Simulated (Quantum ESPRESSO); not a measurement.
# Y L₃-edge XANES of Sr2YTaO6 (I4/m), part 4 of 4

What does one-electron theory with a core hole give for the Y L₃ edge of Sr2YTaO6 (I4/m)?

Quantum ESPRESSO 7.5; X-ray absorption near-edge structure, plane-wave PAW PBEsol, one-electron final states by a Lanczos continued fraction.

So far. Step 3 (Spectrum without a core hole, Y atom 2): Main maxima below 30 eV (height): 1.1 eV (2.52), 6.2 eV (1.94) and 19.7 eV (0.60). At an L edge the dipole rule selects empty d (and weakly s) states on the absorber, and the strong line at the onset measures the empty part of its d band. Step 7 (Spectrum with FCH, Y atom 2): Main maxima below 30 eV (height): 2.4 eV (2.60), 7.9 eV (2.31) and 20.3 eV (0.65). 

## 10. Cell with XCH, Y atom 2

Level of this step: plane-wave PAW DFT, PBEsol, scalar-relativistic, self-consistent field (Quantum ESPRESSO).

The holes are 5.8 Å apart. The excited electron is kept in the cell, where it fills the lowest empty states and screens the hole.

Changed against the first core-hole run: core hole to XCH.

Input file scf.in:

```
&control
   calculation='scf', prefix='x', pseudo_dir='../pp', outdir='tmp', tprnfor=.true.
/
&system
   ibrav=0, nat=10, ntyp=4, nbnd=50
   ecutwfc=47, ecutrho=360
   occupations='smearing', smearing='gaussian', degauss=0.003
/
&electrons
   conv_thr=1.0e-07, electron_maxstep=120
   mixing_beta=0.5
/
ATOMIC_SPECIES
Ta 1.0 Ta.pbesol-spn-kjpaw.UPF
Y0 1.0 Y.pbesol-spn-kjpaw-2pch.UPF
Sr 1.0 Sr.pbesol-spn-kjpaw.UPF
O 1.0 O.pbesol-n-kjpaw.UPF
CELL_PARAMETERS angstrom
  -5.78939035 0.00000000 0.00000000
  0.00000000 5.78939035 0.00000000
  2.89469518 -2.89469518 -4.19860571
ATOMIC_POSITIONS crystal
Ta   0.50000000 0.50000000 0.00000000
Y0   0.00000000 0.00000000 0.00000000
Sr   0.25000000 0.75000000 0.50000000
Sr   0.75000000 0.25000000 0.50000000
O    0.20380358 0.67340314 0.00000000
O    0.79619642 0.32659686 0.00000000
O    0.67340314 0.79619642 0.00000000
O    0.32659686 0.20380358 0.00000000
O    0.73677076 0.73677076 0.47354152
O    0.26322924 0.26322924 0.52645848
K_POINTS automatic
4 4 4 0 0 0
```

Started as:

```
> OMP_NUM_THREADS=1 mpirun --oversubscribe --bind-to none -np 4 pw.x -nk 4 -in scf.in > scf.out
```

Log:

```text
     [... banner and references ...]
[banner, memory and clock lines left out]
using ibrav=0 with symmetry is DISCOURAGED, use correct ibrav instead

     G-vector sticks info

     bravais-lattice index     =            0
     lattice parameter (alat)  =      10.9404  a.u.
     unit-cell volume          =     949.6583 (a.u.)^3
     number of atoms/cell      =           10
     number of atomic types    =            4
     number of electrons       =        81.00
     number of Kohn-Sham states=           50
     kinetic-energy cutoff     =      47.0000  Ry
     charge density cutoff     =     360.0000  Ry
     scf convergence threshold =      1.0E-07
     mixing beta               =       0.5000
     number of iterations used =            8  plain     mixing
     Exchange-correlation= SLA  PW   PSX  PSC
                           (   1   4  10   8   0   0   0)

     celldm(1)=  10.940362  celldm(2)=   0.000000  celldm(3)=   0.000000
     celldm(4)=   0.000000  celldm(5)=   0.000000  celldm(6)=   0.000000

     crystal axes: (cart. coord. in units of alat)
               a(1) = (  -1.000000   0.000000   0.000000 )
               a(2) = (   0.000000   1.000000   0.000000 )
               a(3) = (   0.500000  -0.500000  -0.725224 )

     reciprocal axes: (cart. coord. in units 2 pi/alat)
               b(1) = ( -1.000000  0.000000 -0.689442 )
               b(2) = (  0.000000  1.000000 -0.689442 )
               b(3) = (  0.000000  0.000000 -1.378884 )

     PseudoPot. #1 for Ta:     Pseudo is Projector augmented-wave + core cor, Zval = 13.0

     ../pp/Y.pbesol-spn-kjpaw-2pch.UPF
     Pseudo is Projector augmented-wave + core cor, Zval = 12.0
[...]
Davidson diagonalization with overlap
     ethr =  1.38E-10,  avg # of iterations =  5.4

     End of self-consistent calculation

          k = 0.0000 0.0000-0.0000 (  5125 PWs)   bands (ev):

   -57.3881 -36.4272 -24.0292 -24.0292 -23.9925 -23.5475 -23.5160 -15.5785
   -15.5785 -15.5219  -7.7980  -7.5818  -7.2136  -6.5595  -6.5595  -6.4398
    -5.7839  -5.7839  -5.5422  -5.3868  -5.3868  -5.1856   4.8487   4.9907
     5.0745   5.4579   5.5750   5.5750   7.0134   7.0419   7.0419   7.8063
     8.0645   8.0645   8.1938   8.5279   8.6049   8.6049   8.6982   8.6982
    12.1205  12.1205  12.3652  13.6422  14.1046  14.5645  15.3466  15.3466
    15.4856  15.5325

     [... bands of 13 further k-points ...]

     the Fermi energy is    12.7122 ev

!    total energy              =   -1765.40910416 Ry
     total all-electron energy =    -51425.566373 Ry
     estimated scf accuracy    <       0.00000001 Ry
     smearing contrib. (-TS)   =      -0.00029353 Ry
     internal energy E=F+TS    =   -1765.40881063 Ry

     The total energy is F=E-TS. E is the sum of the following terms:
     one-electron contribution =    -119.03843679 Ry
     hartree contribution      =     108.43103024 Ry
     xc contribution           =    -139.30197536 Ry
     ewald contribution        =    -413.99816637 Ry
     one-center paw contrib.   =   -1201.50126234 Ry

     convergence has been achieved in  15 iterations

     Forces acting on atoms (cartesian axes, Ry/au):

     atom    1 type  1   force =     0.00000000    0.00000000    0.00000000
     atom    2 type  2   force =     0.00000000    0.00000000    0.00000000
     atom    3 type  3   force =     0.00000000    0.00000000   -0.00000000
[...]
atom    9 type  4   force =     0.00000000    0.00000000   -0.05463843
     atom   10 type  4   force =     0.00000000    0.00000000    0.05463843

     Total force =     0.140375     Total SCF correction =     0.000105

     XML data file, charge density, pseudopotentials, collected wavefunctions
```

Run time: 74 s. Hardware: 4 MPI ranks of AMD EPYC 7R43, shared host; peak memory 0.25 GiB; 4.9 min of CPU time.

Energy with the hole: -699680.475 eV, cores included.

## 11. Spectrum with XCH, Y atom 2

Changed against the first core-hole run: core hole to XCH.

Input file xspectra.in:

```
&input_xspectra
   calculation='xanes_dipole', edge='L3'
   prefix='x', outdir='tmp', xiabs=2, xe0=10.4551
   xonly_plot=.false., x_save_file='xanes.sav'
   xniter=3000, xcheck_conv=20, xerror=0.005
   xcoordcrys=.false., xepsilon(1)=1, xepsilon(2)=0, xepsilon(3)=0
/
&plot
   xnepoint=413, xemin=-10, xemax=45, terminator=.true., cut_occ_states=.true.
   xgamma=0.4
/
&pseudos
   filecore='../Y.wfc'
/
&cut_occ
   cut_desmooth=0.1, cut_stepl=0.05, cut_stepu=0.05, cut_ierror=1e-5
/
4 4 4 0 0 0
```

Started as:

```
> OMP_NUM_THREADS=1 mpirun --oversubscribe --bind-to none -np 4 xspectra.x -nk 4 -in xspectra.in > xspectra.out
```

Log:

```text
     [... banner and references ...]
Reading input_file

     calculation: xanes_dipole

     xepsilon  [cartesian coordinates]:   1.000000   0.000000   0.000000

     xonly_plot: FALSE
        => complete calculation: Lanczos + spectrum plot

     filecore (core-wavefunction file): ../Y.wfc

     main plot parameters:
        cut_occ_states: TRUE
        gamma_mode:  constant
        -> using xgamma [eV]:  0.40
        xemin [eV]: -10.00
        xemax [eV]:  45.00
        xnepoint:  413
        xe0 [eV]:  10.455100 (energy zero read in input file)

[...]
Results of STEP 1 successfully written in x_save_file
     x_save_file name:
     ->  xanes.sav
     x_save_file version:  2

     ... End STEP 1 ...

     ... Begin STEP 2 ...

     The spectrum is calculated using the following parameters:
        xe0 [eV]:   10.4551
        the occupied states are elimintate from the spectrum
        xemin [eV]: -10.00
        xemax [eV]:  45.00
        xnepoint:  413
        constant broadening parameter [eV]:    0.400
        Core level energy [eV]:  -2080.
         (from electron binding energy of neutral atoms in X-ray data booklet)

     Cross-section successfully written in xanes.dat

     ... End STEP 2 ...

                                END JOB XSpectra
```

Run time: 5.2 min. Hardware: 4 MPI ranks; peak memory 0.19 GiB.

```csv
E (eV),first run,this run
-2.0,0.15,0.16
-1.0,0.25,0.27
0.0,0.54,0.58
1.0,1.01,1.14
2.0,2.10,2.13
3.0,2.09,1.77
4.0,1.28,1.28
5.0,0.96,1.02
6.0,1.00,1.02
7.0,1.57,1.60
8.0,2.31,2.20
9.0,1.55,1.54
10.0,0.85,0.85
11.0,0.58,0.60
12.0,0.49,0.50
13.0,0.45,0.46
14.0,0.44,0.45
15.0,0.45,0.47
16.0,0.49,0.51
17.0,0.54,0.57
18.0,0.59,0.61
19.0,0.63,0.64
20.0,0.65,0.65
21.0,0.64,0.63
22.0,0.60,0.58
23.0,0.57,0.57
24.0,0.58,0.59
25.0,0.60,0.61
26.0,0.63,0.64
27.0,0.65,0.67
28.0,0.68,0.69
29.0,0.70,0.72
30.0,0.74,0.76
31.0,0.77,0.79
32.0,0.79,0.80
```

Against the first run the r.m.s. difference is 7 %. The highest intensity below 24 eV goes from 2.4 eV (2.60) to 2.4 eV (2.32).

The photon energy of the zero moves by +0.60 eV.

## 12. What the core hole does

Both curves are counted from their own zero, so only the shift of weight within the empty states shows.

```csv
E (eV),no hole,FCH
-2.0,0.24,0.15
-1.0,0.46,0.25
0.0,1.25,0.54
1.0,2.52,1.01
2.0,1.51,2.10
3.0,1.25,2.09
4.0,1.18,1.28
5.0,1.43,0.96
6.0,1.91,1.00
7.0,1.62,1.57
8.0,1.34,2.31
9.0,1.10,1.55
10.0,0.67,0.85
11.0,0.51,0.58
12.0,0.44,0.49
13.0,0.42,0.45
14.0,0.43,0.44
15.0,0.46,0.45
16.0,0.49,0.49
17.0,0.53,0.54
18.0,0.56,0.59
19.0,0.59,0.63
20.0,0.60,0.65
21.0,0.56,0.64
22.0,0.52,0.60
23.0,0.50,0.57
24.0,0.51,0.58
25.0,0.53,0.60
26.0,0.56,0.63
27.0,0.59,0.65
28.0,0.61,0.68
29.0,0.63,0.70
30.0,0.65,0.74
31.0,0.67,0.77
32.0,0.67,0.79
```

With each curve scaled to its own mean, the area from −2 to 6 eV with the hole is 8.8 against 10.7, and the centre of weight from −1 to 20 eV moves by +0.7 eV (first and strongest maxima below 20 eV: 1.1 eV (2.52), 6.2 eV (1.94) and 19.7 eV (0.60) without the hole, 2.4 eV (2.60) and 7.9 eV (2.31) with it), while the pattern of peaks shifts by +1.4 eV: the weight at the onset falls. The hole also narrows the gap from 3.9 to 2.9 eV by pulling down the level that sets the zero, so features seem to sit higher above it.

## 13. Runs not followed above

These runs aren't followed: redraws of a spectrum that repeat one shown, runs with a planted fault or a state judged unsound, or a program's part that gave no sound spectrum.

| program | step | status | elapsed |
| --- | --- | --- | --- |
| Quantum ESPRESSO | no core hole, redrawn | converged | 20 s |
| Quantum ESPRESSO | spectrum with FCH, redrawn | converged | 9.8 s |
| Quantum ESPRESSO | spectrum with FCH, redrawn | converged | 10 s |

## 14. Results

* absorber and edge: Y L₃, atom 2 of the ground-state input (counted from 1)
* surroundings: 2 O at 2.21 Å and 4 O at 2.23 Å (octahedral, site symmetry 4/m)
* highest intensity below 24 eV: 2.4 eV above the zero, height 2.60

The Y L₃ edge of atom 2, with 2 O at 2.21 Å and 4 O at 2.23 Å (octahedral, site symmetry 4/m), has its highest intensity of the first 24 eV at 2.4 eV above the zero, 2.6 times the mean level of the first 20 eV (Lorentzian half width 0.75 eV up to 4 eV, rising linearly to 1.75 eV at 25 eV (not a setting of the program: the run's 0.4 eV curve was folded afterwards with a further Lorentzian)). With each curve scaled to its own mean, the area from −2 to 6 eV with the hole is 8.8 against 10.7, and the centre of weight from −1 to 20 eV moves by +0.7 eV (first and strongest maxima below 20 eV: 1.1 eV (2.52), 6.2 eV (1.94) and 19.7 eV (0.60) without the hole, 2.4 eV (2.60) and 7.9 eV (2.31) with it), while the pattern of peaks shifts by +1.4 eV: the weight at the onset falls. The hole also narrows the gap from 3.9 to 2.9 eV by pulling down the level that sets the zero, so features seem to sit higher above it. Changing the core hole to XCH alters the shape by 7 % r.m.s., so the result is insensitive to this choice. Only the L₃ part is meant: spin–orbit coupling of the core level isn't computed and the L₂ copy isn't added. The holes are only 5.8 Å apart, so the shape is probably not converged with cell size; no larger cell was run here. The structure is a computed Materials Project entry and may be a hypothetical form.

[Banner, clock and machine lines of the logs are left out without a mark of their own.]

[Logs are printed without paths, hosts, clocks, repeated set-up lines and the standing remarks that a program may print on its own settings, such as how far it seeks lower states.]

[Hosts, paths, dates, database ids (printed as entryN), source tags and the programs' standing remarks are cut or masked in the printed files.]

[Lists of maxima count a maximum above −3 eV only where it reaches 4 % of the highest in the window and stands out from its surroundings by 2 % of it (1.5 % where it reaches 55 %); shoulders and weaker maxima are passed over, and of the rest the first, up to two pre-edge ones and the few strongest are named.]
